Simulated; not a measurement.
Records of electronic-structure calculations.

**SnO2 (Cassiterite, P4_2/mnm): from the cell to its phonons**

It takes space group P4_2/mnm (No. 136, tetragonal). The conventional cell has a = 4.827 Å, b = 4.827 Å, c = 3.238 Å, α = 90.00°, β = 90.00°, γ = 90.00°. Sn has 6 O at 2.09 Å nearest. O has 3 Sn at 2.09 Å nearest. Farther neighbours and most contacts between anions are not listed.

```
Sn O
1.0
     4.82740    0.00000    0.00000
     0.00000    4.82740    0.00000
     0.00000    0.00000    3.23821
Sn O
2 4
Direct
  0.00000 0.00000 0.00000
  0.50000 0.50000 0.50000
  0.30657 0.30657 0.00000
  0.19343 0.80657 0.50000
  0.69343 0.69343 0.00000
  0.80657 0.19343 0.50000
```

| Property | Result |
| --- | --- |
| method | DFT PBE, scalar-relativistic, plane waves, PAW |
| program | unnamed code |
| settings of one run | cutoff 420 eV, 6×6×8 k-mesh, fixed occupations |
| cost | 4 runs, 58 s in all on 4 threads of Arm Neoverse V1, shared host (the runs of this entry) |
| notes | Spin-orbit coupling is left out, which can matter for the heavy elements here. These are harmonic frequencies at zero temperature: anharmonic shifts, linewidths and thermal expansion are left out. |
| space group after relaxation (within 0.01 Å) | P4_2/mnm |
| volume per atom | 12.6 Å³ |
| gap on the k-mesh | 0.680 eV |
| highest optical mode at the zone centre (no LO-TO term) | 706 cm⁻¹ |
| lowest optical zone-centre mode | 110 cm⁻¹ |
| imaginary modes at Γ (the only wavevector solved) | none |

The structure is stable against zone-centre distortions, since no mode there is imaginary; other wavevectors were not solved, so zone-boundary instabilities are untested. Without the field, the optical modes at Γ span 110 to 706 cm⁻¹.

[Logs are printed without paths, hosts, clocks, repeated set-up lines and the standing remarks that a program may print on its own settings, such as how far it seeks lower states.]

[Hosts, paths, dates, database ids (printed as entryN), source tags and the programs' standing remarks are cut or masked in the printed files.]
